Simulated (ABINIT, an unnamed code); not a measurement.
# BP (F-43m): response to strain, field and displacements, part 3 of 3

How stiff is BP (F-43m), and how do its ions respond?

ABINIT 10.8.3; DFT PBE, scalar-relativistic, plane waves, SPMS norm-conserving pseudopotentials.

So far. Step 6 (Linear response at Γ): The acoustic modes at Γ come out as far as 0.5 cm⁻¹ from zero, where they should vanish, a small numerical error; the Born charges miss their sum rule by 0.070 e, too much: mesh or cutoff is short for the field response. Step 7 (Modes with the sum rule): Before neutrality was imposed the Born charges missed it by 0.070 e, so ε₀, the LO modes and the intensities above are not converged in mesh or cutoff.

## 8. Finite strains in the unnamed code

Finite strains of the cell give the same constants by another road.

This step: DFT PBE, scalar-relativistic, plane waves, PseudoDojo norm-conserving pseudopotentials (unnamed code).

input.yaml

```yaml
crystal:
  lattice:
    - [0.0, 2.2733637493, 2.2733637493]
    - [2.2733637493, 0.0, 2.2733637493]
    - [2.2733637493, 2.2733637493, 0.0]
  atoms:
    - { symbol: B, position: [0.0, 0.0, 0.0] }
    - { symbol: P, position: [0.25, 0.25, 0.25] }
kpoints:
  mp_grid: { grid: [8, 8, 8] }
hamiltonian:
  xc: pbe
  pseudopotentials: { kind: nc, accuracy: standard }
scf:
  occupations: { method: fixed }
output:
  forces: true
  stress: true
  eigenvalues: true
elastic:
  mode: relaxed_ion
```

The run is started by

```console
dft run input.yaml --threads 2 --pin off --max-ram 4096MiB --backend cpu --events-out ev --progress --plain --runs-dir out
```

Numbers of over 12 decimals in the logs are rounded to 6 here.

What it wrote:

```text
Engine: dft, x86_64-unknown-linux-gnu
Pseudopotentials: kind: nc
Pseudopotential: B, nc, valence charge 3, recommended cutoff 1034.032677 eV (normal), B.nc.paw (PseudoDojo's, or run here from an input of PseudoDojo's; its table is named by hamiltonian.pseudopotentials.accuracy)
Pseudopotential: P, nc, valence charge 5, recommended cutoff 598.650497 eV (normal), P.nc.paw (PseudoDojo's, or run here from an input of PseudoDojo's; its table is named by hamiltonian.pseudopotentials.accuracy)
Functional definition: PBE
  parameter kappa = 0.804
  parameter beta = 0.066725
  exchange = pbe_x(kappa = kappa, mu = beta*pi^2/3)
  correlation = pbe_c(beta = beta)
Crystal: 2 atoms, lattice volume = 23.498 Å³
Basis set: ecut = 1034.032677 eV, 1807 PW (Γ), exchange–correlation on 72×72×72 points (8 copies of the dense FFT grid, shifted against one another)
Bands: 8, of which v1, the nominal top of the filled ones, is band 4 counted from 1 (3 counted from 0)
Symmetry: 24 space group operations
Space group: F-43m (ITA 216), of the structure as read, at distance tolerance 2.9e-5 Å
k-points: 29 of 512 (time reversal used)
Non-local potential: B, projectors of the file, l = 0: 2, l = 1: 2
Non-local potential: P, projectors of the file, l = 0: 2, l = 1: 2, l = 2: 2
Initial density: superposition of atomic densities (chi_scale 0.1, normalization cell, long waves kept (reshape's long-wave potential 0.00 eV rms))
Initial wavefunctions: pseudopotential atomic-orbital guess
Functional: x = pbe(κ = 0.804, μ = 0.219515), c = pbe(β = 0.066725)
SCF iter   1: F=—  HF=-269.993810 eV  |F-HF|=—  |Δ(HF+E_count)|=         —  Δρ=9.11e-2  dr2=2.18e0  ethr=3.10e-3  ⟨swp⟩=4.2  Hψ=1688  notcnv=0  defer=47
preconditioner: auto → none  [insulator: Δε(μ)=1.953 eV  Ē_g=12.889 eV  n_scr=0 (ndim 8)  ℏωp=21.7 eV  f_vac=0.000  ε∞_Penn≈3.8]
SCF iter   2: F=—  HF=-269.339104 eV  |F-HF|=—  |Δ(HF+E_count)|=   6.55e-1  Δρ=2.98e-2  dr2=1.55e-1  ethr=3.10e-3  ⟨swp⟩=3.2  Hψ=697  notcnv=0  defer=49
SCF iter   3: F=—  HF=-269.307258 eV  |F-HF|=—  |Δ(HF+E_count)|=   3.18e-2  Δρ=1.18e-2  dr2=2.04e-2  ethr=1.93e-3  ⟨swp⟩=2.6  Hψ=335  notcnv=0  defer=52
SCF iter   4: F=—  HF=-269.305212 eV  |F-HF|=—  |Δ(HF+E_count)|=   2.05e-3  Δρ=1.33e-3  dr2=1.91e-4  ethr=2.55e-4  ⟨swp⟩=2.6  Hψ=358  notcnv=0  defer=52
SCF iter   5: F=—  HF=-269.305318 eV  |F-HF|=—  |Δ(HF+E_count)|=   1.06e-4  Δρ=1.45e-4  dr2=3.52e-6  ethr=2.39e-6  ⟨swp⟩=2.4  Hψ=383  notcnv=0  defer=52
SCF iter   6: F=—  HF=-269.305320 eV  |F-HF|=—  |Δ(HF+E_count)|=   1.86e-6  Δρ=1.97e-5  dr2=1.19e-7  ethr=4.40e-8  ⟨swp⟩=2.3  Hψ=338  notcnv=0  defer=34
SCF iter   7: F=—  HF=-269.305319 eV  |F-HF|=—  |Δ(HF+E_count)|=   6.84e-7  Δρ=2.90e-6  dr2=1.95e-9  ethr=1.49e-9  ⟨swp⟩=2.3  Hψ=345  notcnv=0  defer=1
SCF iter   8: F=—  HF=-269.305319 eV  |F-HF|=—  |Δ(HF+E_count)|=  2.35e-10  Δρ=1.03e-7  dr2=2.55e-12  ethr=2.44e-11  ⟨swp⟩=2.6  Hψ=345  notcnv=0  defer=1
SCF iter   9: F=-269.305319 eV  HF=-269.305319 eV  |F-HF|=1.14e-13  |Δ(HF+E_count)|=  1.14e-12  Δρ=1.76e-8  dr2=5.07e-14  ethr=1.00e-12  ⟨swp⟩=7.6  Hψ=1556  notcnv=0
SCF 1 converged in 9 iterations: F = -269.305319 eV  dr2 = 5.07e-14
Crystal: 2 atoms, lattice volume = 23.404 Å³
Symmetry: 8 space group operations
k-points: 59 of 512 (time reversal used)
Initial density: handed on by an earlier stage of this run
Initial wavefunctions: those handed on with the density
iter 1 solved again at ethr=2.06e-6 eV; its pass at ethr=3.10e-3 eV (dr2=1.65e-4 eV) is discarded
SCF iter   1: F=—  HF=-269.304917 eV  |F-HF|=—  |Δ(HF+E_count)|=         —  Δρ=7.51e-4  dr2=1.66e-4  ethr=2.06e-6  ⟨swp⟩=3.0  Hψ=3652  notcnv=0  defer=116
preconditioner: auto → none  [insulator: Δε(μ)=1.227 eV  Ē_g=12.797 eV  n_scr=0 (ndim 8)  ℏωp=21.7 eV  f_vac=0.000  ε∞_Penn≈3.9]
SCF iter   2: F=—  HF=-269.304870 eV  |F-HF|=—  |Δ(HF+E_count)|=   4.71e-5  Δρ=1.98e-4  dr2=8.81e-6  ethr=2.06e-6  ⟨swp⟩=2.2  Hψ=693  notcnv=0  defer=83
SCF iter   3: F=—  HF=-269.304869 eV  |F-HF|=—  |Δ(HF+E_count)|=   1.38e-6  Δρ=7.99e-5  dr2=1.20e-6  ethr=1.10e-7  ⟨swp⟩=2.0  Hψ=688  notcnv=0  defer=33
SCF iter   4: F=—  HF=-269.304870 eV  |F-HF|=—  |Δ(HF+E_count)|=   9.00e-7  Δρ=1.24e-5  dr2=1.54e-8  ethr=1.50e-8  ⟨swp⟩=2.0  Hψ=708  notcnv=0
SCF iter   5: F=—  HF=-269.304870 eV  |F-HF|=—  |Δ(HF+E_count)|=   2.03e-8  Δρ=5.39e-7  dr2=6.57e-11  ethr=1.93e-10  ⟨swp⟩=2.4  Hψ=687  notcnv=0
SCF iter   6: F=—  HF=-269.304870 eV  |F-HF|=—  |Δ(HF+E_count)|=  4.59e-11  Δρ=9.45e-8  dr2=8.47e-13  ethr=8.21e-13 (applied; sched 1.00e-12)  ⟨swp⟩=2.2  Hψ=716  notcnv=0
SCF iter   7: F=-269.304870 eV  HF=-269.304870 eV  |F-HF|=0.00e0  |Δ(HF+E_count)|=  1.42e-12  Δρ=7.71e-9  dr2=1.03e-14  ethr=1.00e-12  ⟨swp⟩=5.1  Hψ=1607  notcnv=0
SCF 2 converged in 7 iterations: F = -269.304870 eV  dr2 = 1.03e-14
Crystal: 2 atoms, lattice volume = 23.592 Å³
iter 1 solved again at ethr=7.08e-11 eV; its pass at ethr=3.10e-3 eV (dr2=5.66e-9 eV) is discarded
SCF iter   1: F=—  HF=-269.304977 eV  |F-HF|=—  |Δ(HF+E_count)|=         —  Δρ=5.76e-6  dr2=7.33e-9  ethr=7.08e-11  ⟨swp⟩=2.8  Hψ=3624  notcnv=0  defer=63
preconditioner: auto → none  [insulator: Δε(μ)=1.262 eV  Ē_g=12.737 eV  n_scr=0 (ndim 8)  ℏωp=21.6 eV  f_vac=0.000  ε∞_Penn≈3.9]
SCF iter   2: F=—  HF=-269.304977 eV  |F-HF|=—  |Δ(HF+E_count)|=   2.08e-8  Δρ=2.31e-6  dr2=7.95e-10  ethr=7.08e-11  ⟨swp⟩=2.1  Hψ=702  notcnv=0  defer=63
SCF iter   3: F=—  HF=-269.304977 eV  |F-HF|=—  |Δ(HF+E_count)|=  3.66e-10  Δρ=7.80e-7  dr2=7.82e-11  ethr=9.94e-12  ⟨swp⟩=2.0  Hψ=707  notcnv=0  defer=63
SCF iter   4: F=—  HF=-269.304977 eV  |F-HF|=—  |Δ(HF+E_count)|=  6.92e-11  Δρ=1.88e-7  dr2=2.97e-12  ethr=9.78e-13 (applied; sched 1.00e-12)  ⟨swp⟩=2.0  Hψ=708  notcnv=0  defer=63
SCF iter   5: F=-269.304977 eV  HF=-269.304977 eV  |F-HF|=5.68e-14  |Δ(HF+E_count)|=  5.17e-12  Δρ=4.99e-9  dr2=3.18e-15  ethr=1.00e-12  ⟨swp⟩=3.8  Hψ=1954  notcnv=0
SCF 3 converged in 5 iterations: F = -269.304977 eV  dr2 = 3.18e-15
Crystal: 2 atoms, lattice volume = 23.545 Å³
SCF iter   1: F=—  HF=-269.305249 eV  |F-HF|=—  |Δ(HF+E_count)|=         —  Δρ=7.11e-7  dr2=5.36e-12  ethr=1.00e-12  ⟨swp⟩=7.1  Hψ=3629  notcnv=0  defer=95
preconditioner: auto → none  [insulator: Δε(μ)=1.275 eV  Ē_g=12.753 eV  n_scr=0 (ndim 8)  ℏωp=21.6 eV  f_vac=0.000  ε∞_Penn≈3.9]
SCF iter   2: F=—  HF=-269.305249 eV  |F-HF|=—  |Δ(HF+E_count)|=  1.50e-10  Δρ=3.60e-7  dr2=1.19e-12  ethr=6.70e-14 (applied; sched 1.00e-12)  ⟨swp⟩=2.0  Hψ=1177  notcnv=0  defer=95
[...]
SCF iter   6: F=-269.305104 eV  HF=-269.305104 eV  |F-HF|=0.00e0  |Δ(HF+E_count)|=  5.12e-13  Δρ=2.09e-8  dr2=6.89e-14  ethr=1.00e-12  ⟨swp⟩=3.7  Hψ=3140  notcnv=0
SCF 8 converged in 6 iterations: F = -269.305104 eV  dr2 = 6.89e-14
relax step   3: F+E_penalty+E_count = -269.30510385 eV  Δ(F+E_penalty+E_count) = -5.101e-6 eV  max|allowed force component| = 3.127e-8 eV/Å  Δτ_max = 0.0004 Å  (6 SCF iters, accepted)
[...]
relax step   1: F+E_penalty+E_count = -269.30526196 eV  Δ(F+E_penalty+E_count) = +0.000e0 eV  max|allowed force component| = 1.414e-2 eV/Å  Δτ_max = 0.0000 Å  (8 SCF iters, accepted)
[...]
relax step   2: F+E_penalty+E_count = -269.30526725 eV  Δ(F+E_penalty+E_count) = -5.294e-6 eV  max|allowed force component| = 4.160e-7 eV/Å  Δτ_max = 0.0004 Å  (6 SCF iters, accepted)
[...]
relax step   1: F+E_penalty+E_count = -269.30526196 eV  Δ(F+E_penalty+E_count) = +0.000e0 eV  max|allowed force component| = 1.414e-2 eV/Å  Δτ_max = 0.0000 Å  (8 SCF iters, accepted)
[...]
relax step   2: F+E_penalty+E_count = -269.30526725 eV  Δ(F+E_penalty+E_count) = -5.294e-6 eV  max|allowed force component| = 5.762e-9 eV/Å  Δτ_max = 0.0004 Å  (6 SCF iters, accepted)
[...]
relax step   1: F+E_penalty+E_count = -269.30508268 eV  Δ(F+E_penalty+E_count) = +0.000e0 eV  max|allowed force component| = 2.828e-2 eV/Å  Δτ_max = 0.0000 Å  (8 SCF iters, accepted)
iter 1 solved again at ethr=2.99e-8 eV; its pass at ethr=3.10e-3 eV (dr2=2.39e-6 eV) is discarded
SCF iter   1: F=—  HF=-269.305105 eV  |F-HF|=—  |Δ(HF+E_count)|=         —  Δρ=1.34e-4  dr2=2.74e-6  ethr=2.99e-8  ⟨swp⟩=2.6  Hψ=5801  notcnv=0  defer=163
preconditioner: auto → none  [insulator: Δε(μ)=1.269 eV  Ē_g=12.767 eV  n_scr=0 (ndim 8)  ℏωp=21.7 eV  f_vac=0.000  ε∞_Penn≈3.9]
SCF iter   2: F=—  HF=-269.305104 eV  |F-HF|=—  |Δ(HF+E_count)|=   7.52e-7  Δρ=5.43e-5  dr2=3.43e-7  ethr=2.99e-8  ⟨swp⟩=1.9  Hψ=1020  notcnv=0
SCF iter   3: F=—  HF=-269.305104 eV  |F-HF|=—  |Δ(HF+E_count)|=   2.58e-7  Δρ=8.61e-6  dr2=7.21e-9  ethr=4.29e-9  ⟨swp⟩=2.0  Hψ=1058  notcnv=0
SCF iter   4: F=—  HF=-269.305104 eV  |F-HF|=—  |Δ(HF+E_count)|=   2.14e-9  Δρ=3.53e-7  dr2=1.87e-11  ethr=9.01e-11  ⟨swp⟩=1.4  Hψ=862  notcnv=0
SCF iter   5: F=—  HF=-269.305104 eV  |F-HF|=—  |Δ(HF+E_count)|=  3.75e-12  Δρ=1.52e-7  dr2=6.54e-12  ethr=2.34e-13 (applied; sched 1.00e-12)  ⟨swp⟩=2.1  Hψ=1139  notcnv=0
SCF iter   6: F=-269.305104 eV  HF=-269.305104 eV  |F-HF|=0.00e0  |Δ(HF+E_count)|=  1.88e-12  Δρ=2.45e-8  dr2=5.78e-14  ethr=1.00e-12  ⟨swp⟩=4.0  Hψ=3261  notcnv=0
SCF 17 converged in 6 iterations: F = -269.305104 eV  dr2 = 5.78e-14
relax step   2: F+E_penalty+E_count = -269.30510385 eV  Δ(F+E_penalty+E_count) = -2.118e-5 eV  max|allowed force component| = 6.113e-7 eV/Å  Δτ_max = 0.0007 Å  (6 SCF iters, accepted)
iter 1 solved again at ethr=1.00e-12 eV; its pass at ethr=3.10e-3 eV (dr2=5.52e-14 eV) is discarded
SCF iter   1: F=—  HF=-269.305104 eV  |F-HF|=—  |Δ(HF+E_count)|=         —  Δρ=2.45e-8  dr2=5.59e-14  ethr=1.00e-12  ⟨swp⟩=2.1  Hψ=5571  notcnv=0
SCF iter   2: F=-269.305104 eV  HF=-269.305104 eV  |F-HF|=5.68e-14  |Δ(HF+E_count)|=   2.09e-8  Δρ=1.21e-8  dr2=1.05e-14  ethr=1.00e-12  ⟨swp⟩=5.1  Hψ=2619  notcnv=0
SCF 18 converged in 2 iterations: F = -269.305104 eV  dr2 = 1.05e-14
SCF converged after 9 iterations
Free energy (F): -269.305319 eV
Harris-Foulkes:  -269.305319 eV  (|F-HF|=1.14e-13)
Internal energy: -269.305319 eV  (E = F + TS)
E sigma→0 (E₀):  -269.305319 eV
Fermi energy:    9.162843 eV
--- Per-component energies (eV) ---
  E_band       = 21.551652
  E_kinetic    = 126.070026
  E_local      = -65.406623  (includes V_loc(G=0)·N_el)
  E_nonlocal   = 28.037959
  E_hartree    = 17.238320
  E_xc         = -90.301488
  E_vxc        = -101.626350  (∫ρ·V_xc dr)
  E_ewald      = -284.943513
  E_smearing   = -0.000000  (= −TS)
  E_closure    = -0.000000  (closes the sum)
  Σ components = -269.305319   (vs F -269.305319, Δ=0.00e0)
--- Forces (eV/Å), atoms counted from 1 ---
  atom   1  B      0.00000000     0.00000000     0.00000000
  atom   2  P     -0.00000000     0.00000000     0.00000000
  max |Σ_I F_I| component: 1.85e-16 eV/Å
--- Stress (GPa, compression-positive) ---
        0.088722      -0.000000      -0.000000
       -0.000000       0.088722       0.000000
       -0.000000       0.000000       0.088722
  P = ⅓ Tr σ = 0.0887 GPa (0.887 kbar)
--- Band table (eV; the first three rows and the last of 29) ---
  k-point 0: bands = ["-6.2446", "9.1628", "9.1628", "9.1628", "12.5611", "12.5611", "12.5611", "16.4338"]
  k-point 1: bands = ["-5.9649", "7.3170", "8.7376", "8.7376", "13.0815", "13.1480", "13.1480", "17.2339"]
  k-point 2: bands = ["-5.1446", "4.3380", "8.0517", "8.0517", "13.1344", "13.9156", "13.9156", "18.7114"]
  k-point 28: bands = ["-1.1538", "1.1346", "3.5264", "3.7295", "14.4973", "15.9223", "16.3614", "16.5782"]
--- Elastic constants: 2 strain directions × 4 members + reference (group order 24) ---
  dense FFT box of the reference and of every strained cell: 36×36×36
  strains applied: 11, 23; error gains: componentwise 1.00 (the most a stress slope's error grows in a printed constant), spectral 1.73 (1 for all six strains in a standard setting)
  C = ∂σ_k/∂η_j (tension-positive GPa; Voigt order 11 22 33 23 13 12):
       339.229     72.775     72.775      0.000      0.000     -0.000
        72.775    339.229     72.775      0.000      0.000     -0.000
        72.775     72.775    339.229      0.000      0.000     -0.000
        -0.000      0.000      0.000    185.481      0.000      0.000
         0.000      0.000     -0.000     -0.000    185.481      0.000
         0.000     -0.000      0.000      0.000      0.000    185.481
  reference stress σ⁰ (GPa):     -0.089     -0.089     -0.089     -0.000      0.000      0.000
  C* (energy form; C + prestress term) asymmetry max|C*_kj − C*_jk| = 2.842e-14 GPa — a small one proves nothing (zero by symmetry where the batch's group is 432, −43m or m−3m); a large one is finite-difference/SCF noise where every solve meets its electron count
  moduli (Voigt/Reuss/Hill, GPa): K = 161.59/161.59/161.59   G = 164.58/160.33/162.45   E = 365.03   ν = 0.124
  mechanically stable: yes (min eigenvalue of sym C = 185.48 GPa)
  strain η (Voigt 11):  stress-route row diagonal C_11 = 339.23 GPa, energy-path curvature d²(F+E_count+ΔE)/dδ²/Ω₀ = 339.24 GPa
    cells at ±δ against ±2δ: C31 72.78 and 72.80 GPa, apart by 0.01 % of the column's largest entry
         δ    σ_11 (GPa)             F (eV)   n_scf  n_hpsi   n_pw
    -4.000e-3      -1.4516        -269.3048699       7    9265   1807   relax 0 steps, max|allowed force component| 1.13e-16 eV/Å
    -2.000e-3      -0.7687        -269.3051951       3    6968   1807   relax 0 steps, max|allowed force component| 1.16e-16 eV/Å
     2.000e-3       0.5882        -269.3052492       4    7532   1807   relax 0 steps, max|allowed force component| 1.13e-16 eV/Å
     4.000e-3       1.2623        -269.3049771       5    8221   1807   relax 0 steps, max|allowed force component| 1.13e-16 eV/Å
  strain η (Voigt 23):  stress-route row diagonal C_44 = 185.48 GPa, energy-path curvature d²(F+E_count+ΔE)/dδ²/Ω₀ = 185.54 GPa
    cells at ±δ against ±2δ: C44 185.48 and 185.50 GPa, apart by 0.01 % of the column's largest entry
         δ    σ_23 (GPa)             F (eV)   n_scf  n_hpsi   n_pw
    -4.000e-3      -0.7420        -269.3051039       2    9023   1807   relax 3 steps, max|allowed force component| 3.13e-8 eV/Å
    -2.000e-3      -0.3710        -269.3052673       2    9050   1807   relax 2 steps, max|allowed force component| 4.16e-7 eV/Å
     2.000e-3       0.3710        -269.3052673       2    9029   1807   relax 2 steps, max|allowed force component| 5.76e-9 eV/Å
     4.000e-3       0.7420        -269.3051039       2    9019   1807   relax 2 steps, max|allowed force component| 6.11e-7 eV/Å
```

The job ended after 28 s (2 threads of AMD EPYC 7B13 (Zen 3), shared host; peak memory 0.43 GiB; 54 s of CPU time).

Read from the output:

```
pressure          : 0.08872 GPa
gap on the k-mesh : 1.288 eV
```

The Voigt bulk modulus by finite strains is 161.6 GPa.

## 9. The two compared

The two runs side by side. Further quantities:

```csv
quantity,ABINIT,unnamed code
C11 (GPa),338.9,339.2
C12 (GPa),72.37,72.78
C13 (GPa),72.37,72.78
C22 (GPa),338.9,339.2
C23 (GPa),72.37,72.78
C33 (GPa),338.9,339.2
C44 (GPa),185.4,185.5
C55 (GPa),185.4,185.5
C66 (GPa),185.4,185.5
```

## 10. Summary of results

```
space group after relaxation                                                            : F-43m
volume per atom                                                                         : 11.7 Å³
highest optical zone-centre mode (no LO-TO term)                                        : 800.0 cm⁻¹
highest mode moved by the LO-TO term (probably not converged in the k mesh)             : 804.3 cm⁻¹
mean high-frequency dielectric constant (probably not converged in the k mesh)          : 9.44
largest Born charge in size (third of the trace) (probably not converged in the k mesh) : 0.530 e
mean static dielectric constant (probably not converged in the k mesh)                  : 9.54
C11, C33, C44, C12 (relaxed ions)                                                       : 338.9, 338.9, 185.4, 72.37 GPa
imaginary optical modes at the zone centre (no q mesh in this session)                  : none
```

BP (F-43m) has a bulk modulus of 161.2 GPa (Voigt mean, relaxed ions). Its largest piezoelectric constant is 0.12 C/m² in size, not converged, since it rests on Born charges that miss their sum rule. At the PBE level the optical modes of BP (F-43m) at the zone centre (no LO-TO term) lie at 800 cm⁻¹. Along the directions run, the highest mode that the macroscopic field moves lies at 804 cm⁻¹. Lattice motion raises the mean dielectric constant from 9.436 to 9.536. The Born charges miss their sum rule by 0.070 e, a sign that the k mesh or the cutoff is short for the field response. Letting the ions relax under strain lowers the stiffness by up to 18 GPa. Strain response and finite strains agree within 0.1 % of the largest constant. ε∞, the Born charges and what follows from them are probably not converged in the k mesh. The Lyddane-Sachs-Teller relation holds: (ωLO/ωTO)² is 1.01 and ε₀/ε∞ is 1.01. These are harmonic frequencies at zero temperature: anharmonic shifts and linewidths and thermal expansion are left out.

Comparison with the measured values:

| quantity | measured | PBE norm-conserving, ABINIT |
| --- | --- | --- |
| lattice constant a (Å) | 4.5383 | 4.547 (+0.2 %) |
| Raman mode, TO at Gamma (T2), ambient … (cm⁻¹) | 794 | 800 (+0.8 %) |

Measured values from arxiv:1906.04101 (2019) and arxiv:1505.05714 (2015).

Verdict: The lattice constant a is off by +0.2 %: good agreement. The Raman mode is off by +0.8 %: good agreement. The grades are ours: good and fair within 0.7 and 1.5 % for the lattice constant a and 3 and 7 % for the Raman mode. Zero-point motion and thermal expansion (measured at up to 300 K) are not in the computed lattice constants and Raman mode. Limits of convergence are named above.

[Host names and launcher messages were left out of these logs when they were recorded.]

[Logs are printed without paths, hosts, clocks, repeated set-up lines and the standing remarks that a program may print on its own settings, such as how far it seeks lower states.]

[Hosts, paths, dates, database ids (printed as entryN), source tags and the programs' standing remarks are cut or masked in the printed files.]
